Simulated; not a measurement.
# BaZrO3: valence-band photoemission, part 2 of 3

Aim: the valence spectrum of BaZrO3 from He I to hard X-rays, and which orbitals make each feature.

DFT, PBE, plane-wave PAW, default files, scalar-relativistic (the session's first sound run).

So far. Step 2 (The base run): At this lattice the functional leaves a pressure of 4.0 GPa, which widens the bands against the functional's own equilibrium. Step 3 (With spin–orbit coupling): At this level the gap is 3.21 eV on the path.

### Step 4. With r²SCAN

This step: DFT, r2SCAN, plane-wave PAW, default files, scalar-relativistic.

The run is repeated with r²SCAN on the same cell, to see how much the levels hang on the functional.

Contents of input.yaml:

```yaml
crystal:
  lattice:
    - [4.19134, 0.0, 0.0]
    - [0.0, 4.19134, 0.0]
    - [0.0, 0.0, 4.19134]
  atoms:
    - { symbol: Ba, position: [0.0, 0.0, 0.0] }
    - { symbol: Zr, position: [0.5, 0.5, 0.5] }
    - { symbol: O, position: [0.5, 0.5, 0.0] }
    - { symbol: O, position: [0.5, 0.0, 0.5] }
    - { symbol: O, position: [0.0, 0.5, 0.5] }
kpoints:
  mp_grid: { grid: [6, 6, 6] }
  band_path:
    path:
      - [[0.0, 0.0, 0.0], [0.0, 0.5, 0.0], [0.5, 0.5, 0.0], [0.0, 0.0, 0.0], [0.5, 0.5, 0.5], [0.0, 0.5, 0.0]]
      - [[0.5, 0.5, 0.5], [0.5, 0.5, 0.0]]
    npoints: 15
scf:
  occupations: { method: fermi_dirac, width: 0.02 }
  n_extra_bands: 14
hamiltonian:
  xc: r2scan
  pseudopotentials: { kind: paw }
output:
  forces: true
  stress: true
  dos:
    projected: true
    de: 0.05
    e_range: [-30, 12]
    nscf_kmesh: { grid: [10, 10, 10] }
  fatbands: true
```

Launch:

```sh
dft run input.yaml --threads 2 --pin off --max-ram 4096MiB --backend cpu --events-out ev --progress --plain --runs-dir out
```

The job ended after 14 s (2 threads of Arm Neoverse V2, shared host; peak memory 0.51 GiB; 28 s of CPU time).

Numbers from this step:

* free energy: -11875.4201 eV
* Fermi energy: 11.41 eV
* pressure: 1.634 GPa
* gap on the k-mesh: 3.758 eV
* share of occupied states in no projected shell: 0.0093 of the occupied states in the window
* gap on the path: 3.758 eV
* least direct gap on the path: 3.974 eV

The electronic bands at the labelled points (eV, zero at the valence-band maximum; v1 is the highest filled band, c1 the lowest empty one):

| point | v4 | v3 | v2 | v1 | c1 | c2 | c3 | c4 |
| --- | --- | --- | --- | --- | --- | --- | --- | --- |
| Γ | -1.03 | -0.22 | -0.22 | -0.22 | 3.76 | 3.76 | 3.76 | 5.25 |
| 0.47 of the way | -1.33 | -1.17 | -0.35 | -0.35 | 3.91 | 4.81 | 4.81 | 6.01 |
| X | -1.72 | -1.65 | -0.45 | -0.45 | 4.12 | 6.24 | 6.24 | 7.04 |
| 0.53 of the way | -1.25 | -1.09 | -0.69 | -0.38 | 5.28 | 6.23 | 6.48 | 7.80 |
| M | -0.92 | -0.92 | -0.80 | -0.05 | 6.23 | 6.23 | 7.05 | 7.21 |
| 0.53 of the way | -1.35 | -0.99 | -0.54 | -0.54 | 4.88 | 4.95 | 5.24 | 6.81 |
| Γ | -1.03 | -0.22 | -0.22 | -0.22 | 3.76 | 3.76 | 3.76 | 5.25 |
| 0.47 of the way | -1.88 | -0.71 | -0.71 | -0.59 | 5.38 | 5.38 | 5.63 | 7.41 |
| R | -2.51 | 0.00 | 0.00 | 0.00 | 6.70 | 6.70 | 6.70 | 7.55 |
| 0.53 of the way | -1.85 | -0.87 | -0.58 | -0.50 | 5.67 | 6.45 | 6.53 | 8.02 |
| X | -1.72 | -1.65 | -0.45 | -0.45 | 4.12 | 6.24 | 6.24 | 7.04 |
| jump to R | -2.51 | 0.00 | 0.00 | 0.00 | 6.70 | 6.70 | 6.70 | 7.55 |
| 0.47 of the way | -2.44 | -0.43 | -0.43 | -0.02 | 6.62 | 6.62 | 6.96 | 7.37 |
| M | -0.92 | -0.92 | -0.80 | -0.05 | 6.23 | 6.23 | 7.05 | 7.21 |

Of the projections kept (Ba s, Ba p, Zr s, Zr d, O s, O p, not projected), the largest for each band there; the rest of the weight can lie on other orbitals:

| point | v4 | v3 | v2 | v1 | c1 | c2 | c3 | c4 |
| --- | --- | --- | --- | --- | --- | --- | --- | --- |
| Γ | O p 0.97 | O p 0.97 | O p 0.97 | O p 0.97 | Zr d 0.93 | Zr d 0.93 | Zr d 0.93 | not projected 0.89 |
| X | O p 0.76 | O p 0.92 | O p 0.96 | O p 0.96 | Zr d 0.98 | Zr d 0.78 | Zr d 0.78 | not projected 0.93 |
| M | O p 0.94 | O p 0.94 | O p 0.94 | O p 0.98 | Zr d 0.75 | Zr d 0.75 | not projected 0.43 | not projected 0.40 |
| Γ | O p 0.97 | O p 0.97 | O p 0.97 | O p 0.97 | Zr d 0.93 | Zr d 0.93 | Zr d 0.93 | not projected 0.89 |
| R | O p 0.65 | O p 0.99 | O p 0.99 | O p 0.99 | not projected 1.00 | not projected 1.00 | not projected 1.00 | Zr d 0.66 |
| X | O p 0.76 | O p 0.92 | O p 0.96 | O p 0.96 | Zr d 0.98 | Zr d 0.78 | Zr d 0.78 | not projected 0.93 |

Side by side:

| quantity | this run | base run | difference |
| --- | --- | --- | --- |
| gap on the path (eV) | 3.7579 | 3.2404 | 0.517 |
| least direct gap on the path (eV) | 3.9737 | 3.4363 | 0.537 |
| gap on the k-mesh (eV) | 3.7579 | 3.2404 | 0.517 |

One result that differs is the gap on the k-mesh, 3.76 eV against 3.24 eV.

At this level the gap is 3.76 eV on the path.

### Step 5. With PBEsol

This step: DFT, PBEsol, plane-wave PAW, default files, scalar-relativistic.

The run is repeated with PBEsol on the same cell, to see how much the levels hang on the functional.

Changes to input.yaml since step 4:

```diff
@@ -22,3 +22,3 @@
 hamiltonian:
-  xc: r2scan
+  xc: pbesol
   pseudopotentials: { kind: paw }
```

It took 7.9 s on 2 threads; peak memory 0.39 GiB.

This step gave:

```yaml
free_energy: -11682.9907 eV
fermi_energy: 11.26 eV
pressure: -1.230 GPa
gap_on_the_k_mesh: 3.158 eV
share_of_occupied_states_in_no_projected_shell: 0.01 of the occupied states in the window
gap_on_the_path: 3.158 eV
least_direct_gap_on_the_path: 3.351 eV
```

Electronic bands along the path, in eV, zero at the valence-band maximum; v1 is the highest filled band, c1 the lowest empty one:

| point | v4 | v3 | v2 | v1 | c1 | c2 | c3 | c4 |
| --- | --- | --- | --- | --- | --- | --- | --- | --- |
| Γ | -1.01 | -0.19 | -0.19 | -0.19 | 3.16 | 3.16 | 3.16 | 4.64 |
| 0.47 of the way | -1.34 | -1.20 | -0.33 | -0.33 | 3.31 | 4.24 | 4.24 | 5.41 |
| X | -1.75 | -1.68 | -0.42 | -0.42 | 3.53 | 5.69 | 5.69 | 6.45 |
| 0.53 of the way | -1.26 | -1.09 | -0.67 | -0.39 | 4.72 | 5.68 | 5.90 | 7.11 |
| M | -0.91 | -0.91 | -0.77 | -0.05 | 5.68 | 5.68 | 6.48 | 6.53 |
| 0.53 of the way | -1.36 | -0.99 | -0.54 | -0.52 | 4.30 | 4.39 | 4.65 | 6.21 |
| Γ | -1.01 | -0.19 | -0.19 | -0.19 | 3.16 | 3.16 | 3.16 | 4.64 |
| 0.47 of the way | -1.90 | -0.71 | -0.71 | -0.59 | 4.79 | 4.79 | 5.05 | 6.79 |
| R | -2.52 | 0.00 | 0.00 | 0.00 | 5.99 | 5.99 | 5.99 | 6.99 |
| 0.53 of the way | -1.86 | -0.88 | -0.59 | -0.50 | 5.09 | 5.86 | 5.96 | 7.32 |
| X | -1.75 | -1.68 | -0.42 | -0.42 | 3.53 | 5.69 | 5.69 | 6.45 |
| jump to R | -2.52 | 0.00 | 0.00 | 0.00 | 5.99 | 5.99 | 5.99 | 6.99 |
| 0.47 of the way | -2.46 | -0.44 | -0.44 | -0.02 | 6.03 | 6.03 | 6.26 | 6.80 |
| M | -0.91 | -0.91 | -0.77 | -0.05 | 5.68 | 5.68 | 6.48 | 6.53 |

Of the projections kept (Ba s, Ba p, Zr s, Zr d, O s, O p, not projected), the largest for each band there; the rest of the weight can lie on other orbitals:

| point | v4 | v3 | v2 | v1 | c1 | c2 | c3 | c4 |
| --- | --- | --- | --- | --- | --- | --- | --- | --- |
| Γ | O p 0.97 | O p 0.97 | O p 0.97 | O p 0.97 | Zr d 0.92 | Zr d 0.92 | Zr d 0.92 | not projected 0.89 |
| X | O p 0.74 | O p 0.91 | O p 0.96 | O p 0.96 | Zr d 0.98 | Zr d 0.76 | Zr d 0.76 | not projected 0.92 |
| M | O p 0.94 | O p 0.94 | O p 0.94 | O p 0.98 | Zr d 0.73 | Zr d 0.73 | not projected 0.44 | not projected 0.39 |
| Γ | O p 0.97 | O p 0.97 | O p 0.97 | O p 0.97 | Zr d 0.92 | Zr d 0.92 | Zr d 0.92 | not projected 0.89 |
| R | O p 0.64 | O p 0.99 | O p 0.99 | O p 0.99 | not projected 1.00 | not projected 1.00 | not projected 1.00 | Zr d 0.65 |
| X | O p 0.74 | O p 0.91 | O p 0.96 | O p 0.96 | Zr d 0.98 | Zr d 0.76 | Zr d 0.76 | not projected 0.92 |

The DOS has structure finer than the step of the table below, so its rows give means over 1 eV, whole bins alone (the curve runs from -26.9 to 9.96 eV). Peaks (eV: height): total -24.9: 18.6, -15.1: 9.54, -10.2: 16.7, -0.6: 9.58; O 2p -3.5: 3.67, -2.3: 6.10, -0.6: 8.93; Ba 5p -10.2: 15.8; Zr 4d -3.6: 1.26, -2.3: 1.58, 5.7: 3.34, 7.6: 1.05; Ba 6p/5d* 7.6: 3.16, 8.1: 4.11, 8.8: 5.64, 9.9: 2.54.

* holds the states left over by the projection beside any projected weight of its own. The DOS by E, zero at the valence-band maximum; means over each step; 7 of 11 lines; values in states/eV/cell:

| E (eV) | total | O 2p | Ba 5p | Zr 4d | Ba 6p/5d* | Zr 5s | O 2s |
| --- | --- | --- | --- | --- | --- | --- | --- |
| -26 | 0.0288 | 3.4e-4 | 0 | 5.6e-5 | 0 | 8.2e-5 | 0.00133 |
| -25 | 7.97 | 0.162 | 0.00183 | 0.0341 | 0 | 0.0437 | 0.178 |
| -24 | 0 | 0 | 0 | 0 | 0 | 0 | 0 |
| -23 | 0 | 0 | 0 | 0 | 0 | 0 | 0 |
| -22 | 0 | 0 | 0 | 0 | 0 | 0 | 0 |
| -21 | 0 | 0 | 0 | 0 | 0 | 0 | 0 |
| -20 | 0 | 0 | 0 | 0 | 0 | 0 | 0 |
| -19 | 0 | 0 | 0 | 0 | 0 | 0 | 0 |
| -18 | 0 | 0 | 0 | 0 | 0 | 0 | 0 |
| -17 | 0.00183 | 0 | 5.7e-5 | 1.4e-4 | 0 | 3.3e-4 | 0.00128 |
| -16 | 3.34 | 0.00528 | 0.0375 | 0.338 | 0 | 0.234 | 2.60 |
| -15 | 2.66 | 0.00381 | 0.0395 | 0.0937 | 0 | 0.0199 | 2.29 |
| -14 | 0 | 0 | 0 | 0 | 0 | 0 | 0 |
| -13 | 0 | 0 | 0 | 0 | 0 | 0 | 0 |
| -12 | 0 | 0 | 0 | 0 | 0 | 0 | 0 |
| -11 | 0.574 | 0.0298 | 0.515 | 0.0217 | 2.5e-4 | 1.1e-4 | 0.00681 |
| -10 | 5.43 | 0.137 | 5.10 | 0.0560 | 0.00375 | 0.00800 | 0.113 |
| -9 | 0 | 0 | 0 | 0 | 0 | 0 | 0 |
| -8 | 0 | 0 | 0 | 0 | 0 | 0 | 0 |
| -7 | 0 | 0 | 0 | 0 | 0 | 0 | 0 |
| -6 | 0 | 0 | 0 | 0 | 0 | 0 | 0 |
| -5 | 0 | 0 | 0 | 0 | 0 | 0 | 0 |
| -4 | 1.05 | 0.721 | 0 | 0.263 | 0.00545 | 0.0501 | 0.00265 |
| -3 | 3.67 | 2.63 | 0 | 0.703 | 0.0897 | 0.110 | 0.0298 |
| -2 | 5.79 | 4.59 | 0 | 0.777 | 0.281 | 0.0276 | 0.0257 |
| -1 | 5.73 | 5.27 | 0 | 0.120 | 0.207 | 0.0151 | 0.0283 |
| 0 | 1.76 | 1.69 | 0 | 0.0128 | 0.0421 | 1.9e-4 | 0.00188 |
| 1 | 0 | 0 | 0 | 0 | 0 | 0 | 0 |
| 2 | 0 | 0 | 0 | 0 | 0 | 0 | 0 |
| 3 | 0.104 | 0.00282 | 0 | 0.0934 | 0.00782 | 4.9e-6 | 1.0e-5 |
| 4 | 1.15 | 0.101 | 0 | 0.950 | 0.0976 | 9.4e-4 | 8.5e-4 |
| 5 | 2.39 | 0.361 | 0 | 1.53 | 0.457 | 0.00955 | 0.00816 |
| 6 | 3.32 | 0.464 | 0 | 1.41 | 1.23 | 0.0388 | 0.0314 |
| 7 | 3.65 | 0.317 | 0 | 0.619 | 1.95 | 0.251 | 0.165 |
| 8 | 4.05 | 0.200 | 0 | 0.732 | 2.72 | 0.120 | 0.160 |
| 9 | 4.18 | 0.242 | 0 | 0.695 | 2.91 | 0.0300 | 0.124 |

Simulated valence spectra by photon energy, shown to 13 eV, since a deeper line would dwarf them at some energies; the 100 % can be that line's tail at the edge; this run's widths, added to any smearing of the DOS itself: Gaussian 0.3 eV, Lorentzian 0.1 eV. Table of intensity by binding energy, zero at the valence-band maximum; values in % of the maximum within 13 eV:

| binding energy (eV) | 21.2 eV | 150 eV | 1253.6 eV | 1486.7 eV | 5950 eV |
| --- | --- | --- | --- | --- | --- |
| -1.0 | 0.792 | 0.826 | 0.0629 | 0.0512 | 0.0172 |
| -0.5 | 1.69 | 1.78 | 0.112 | 0.0890 | 0.0237 |
| 0.0 | 17.5 | 19.1 | 0.864 | 0.650 | 0.0943 |
| 0.5 | 79.0 | 85.2 | 4.22 | 3.20 | 0.497 |
| 1.0 | 71.0 | 76.2 | 4.06 | 3.12 | 0.577 |
| 1.5 | 47.0 | 48.0 | 3.21 | 2.51 | 0.518 |
| 2.0 | 85.4 | 78.1 | 7.12 | 5.64 | 1.02 |
| 2.5 | 76.7 | 64.0 | 7.55 | 6.05 | 1.20 |
| 3.0 | 52.7 | 43.3 | 5.54 | 4.47 | 1.02 |
| 3.5 | 59.2 | 46.1 | 6.52 | 5.29 | 1.23 |
| 4.0 | 5.96 | 4.63 | 0.681 | 0.555 | 0.142 |
| 4.5 | 1.18 | 1.01 | 0.157 | 0.133 | 0.0544 |
| 5.0 | 0.631 | 0.575 | 0.106 | 0.0930 | 0.0504 |
| 5.5 | 0.410 | 0.398 | 0.0923 | 0.0836 | 0.0545 |
| 6.0 | 0.293 | 0.306 | 0.0923 | 0.0857 | 0.0634 |
| 6.5 | 0.222 | 0.255 | 0.102 | 0.0962 | 0.0777 |
| 7.0 | 0.175 | 0.228 | 0.121 | 0.116 | 0.0999 |
| 7.5 | 0.141 | 0.220 | 0.155 | 0.151 | 0.136 |
| 8.0 | 0.117 | 0.233 | 0.218 | 0.214 | 0.199 |
| 8.5 | 0.0987 | 0.284 | 0.345 | 0.341 | 0.326 |
| 9.0 | 0.0844 | 0.434 | 0.669 | 0.665 | 0.649 |
| 9.5 | - | 1.13 | 2.11 | 2.10 | 2.08 |
| 10.0 | - | 24.9 | 51.9 | 51.9 | 51.9 |
| 10.5 | - | 26.6 | 52.5 | 52.5 | 52.3 |
| 11.0 | - | 1.60 | 2.92 | 2.91 | 2.88 |
| 11.5 | - | 0.500 | 0.741 | 0.734 | 0.705 |
| 12.0 | - | 0.355 | 0.400 | 0.392 | 0.357 |
| 12.5 | - | 0.340 | 0.287 | 0.276 | 0.230 |

Spectra as before, but with a recipe of its own (widths, and in some runs the light), which changes peak heights and what is resolved: Gaussian 0.3 eV, Lorentzian 0.1 eV plus 0 times the binding energy, unpolarised light, analyser at 60°, Fermi edge at 300 K; some photon energies differ too.

The two runs compared:

| quantity | this run | base run | difference |
| --- | --- | --- | --- |
| gap on the path (eV) | 3.1575 | 3.2404 | -0.0829 |
| least direct gap on the path (eV) | 3.3506 | 3.4363 | -0.0857 |
| gap on the k-mesh (eV) | 3.1575 | 3.2404 | -0.0829 |

One result that differs is the gap on the path, 3.16 eV against 3.24 eV.

At this level the gap is 3.16 eV on the path.

### Step 6. A coarser DOS mesh

This step: DFT, PBE, plane-wave PAW, default files, scalar-relativistic.

A coarser mesh is cheaper; this run shows what it does to the DOS. The DOS is also smeared by Gaussians here, in place of tetrahedra.

input.yaml, the sections that differ from step 5:

```yaml
kpoints:
  mp_grid: { grid: [6, 6, 6] }
hamiltonian:
  xc: pbe
  pseudopotentials: { kind: paw }
output:
  forces: true
  stress: true
  dos:
    projected: true
    de: 0.05
    e_range: [-30, 12]
    nscf_kmesh: { grid: [6, 6, 6] }
    method: { smearing: { sigma: 0.3, scheme: gaussian } }
# crystal, scf: as in step 5
```

Run time: 2.6 s. Hardware: 2 threads; peak memory 0.36 GiB.

Numbers from this step:

```
free energy                                    : -11844.6707 eV
Fermi energy                                   : 11.46 eV
pressure                                       : 4.049 GPa
gap on the k-mesh                              : 3.240 eV
share of occupied states in no projected shell : 0.0096 of the occupied states in the window
```

### Step 7. Other settings

This step: DFT, PBE, plane-wave PAW, default files, scalar-relativistic; changed: scf.occupations.method = "cold", scf.occupations.width = 0.05, scf.eigensolver.kind = "davidson", basis.precision = "f64".

Some settings are changed to see whether the read-outs move.

input.yaml, the sections that differ from step 6:

```yaml
scf:
  occupations: { method: cold, width: 0.05 }
  n_extra_bands: 14
  eigensolver: { kind: davidson }
output:
  forces: true
  stress: true
  dos:
    projected: true
    de: 0.05
    e_range: [-30, 12]
    nscf_kmesh: { grid: [10, 10, 10] }
basis:
  precision: f64
# crystal, kpoints, hamiltonian: as in step 6
```

The job ended after 4.2 s (2 threads; peak memory 0.35 GiB; 8.1 s of CPU time).

This step gave:

* Fermi energy: 11.49 eV

This run's widths, added to any smearing of the DOS itself: Gaussian 0.15 eV, Lorentzian 0.05 eV plus 0.08 an eV of depth. The intensity by binding energy, zero at the valence-band maximum; values in % of the maximum within 13 eV:

| binding energy (eV) | 21.2 eV | 100 eV | 1486.7 eV | 8047.8 eV | 9251.7 eV |
| --- | --- | --- | --- | --- | --- |
| -1 | 1.06 | 1.02 | 0.566 | 0.326 | 0.321 |
| 0 | 16.0 | 16.3 | 2.40 | 0.528 | 0.503 |
| 1 | 68.9 | 68.6 | 10.1 | 1.68 | 1.57 |
| 2 | 84.0 | 67.5 | 17.4 | 2.69 | 2.43 |
| 3 | 50.8 | 35.6 | 13.1 | 2.71 | 2.55 |
| 4 | 9.28 | 6.27 | 3.23 | 1.13 | 1.10 |
| 5 | 1.54 | 1.31 | 1.52 | 1.04 | 1.04 |
| 6 | 0.684 | 0.796 | 1.75 | 1.42 | 1.41 |
| 7 | 0.395 | 0.722 | 2.52 | 2.21 | 2.20 |
| 8 | 0.259 | 0.913 | 4.50 | 4.17 | 4.16 |
| 9 | 0.184 | 1.84 | 11.8 | 11.5 | 11.5 |
| 10 | - | 9.50 | 72.1 | 72.0 | 72.0 |
| 11 | - | 5.34 | 37.3 | 36.7 | 36.7 |
| 12 | - | 1.96 | 9.33 | 8.26 | 8.23 |
| 13 | - | 2.16 | 6.26 | 4.32 | 4.26 |
| 14 | - | 4.44 | 8.90 | 4.30 | 4.16 |
| 15 | - | 15.7 | 26.4 | 9.62 | 9.12 |
| 16 | - | 20.2 | 34.0 | 12.0 | 11.4 |
| 17 | - | 6.89 | 12.8 | 5.20 | 4.99 |
| 18 | - | 2.55 | 5.97 | 3.05 | 2.97 |
| 19 | - | 1.44 | 4.66 | 2.85 | 2.81 |
| 20 | - | 1.08 | 4.92 | 3.36 | 3.32 |
| 21 | - | 1.04 | 6.33 | 4.61 | 4.57 |
| 22 | - | 1.27 | 9.65 | 7.27 | 7.22 |
| 23 | - | 2.04 | 17.7 | 13.6 | 13.5 |
| 24 | - | 4.39 | 40.8 | 31.8 | 31.7 |
| 25 | - | 9.51 | 90.5 | 69.3 | 68.9 |
| 26 | - | 6.62 | 62.8 | 46.5 | 46.0 |

(Continued in part 3 of 3.)

[Logs are printed without paths, hosts, clocks, repeated set-up lines and the standing remarks that a program may print on its own settings, such as how far it seeks lower states.]

[Hosts, paths, dates, database ids (printed as entryN), source tags and the programs' standing remarks are cut or masked in the printed files.]

[Maps of the electrostatic potential energy from the program leave out the sawtooth potential of an applied field or a dipole correction, so their vacuum need not be flat; work functions include it.]

[Peak lists hold at most the 14 tallest peaks of each spectrum; further lines can be left out.]
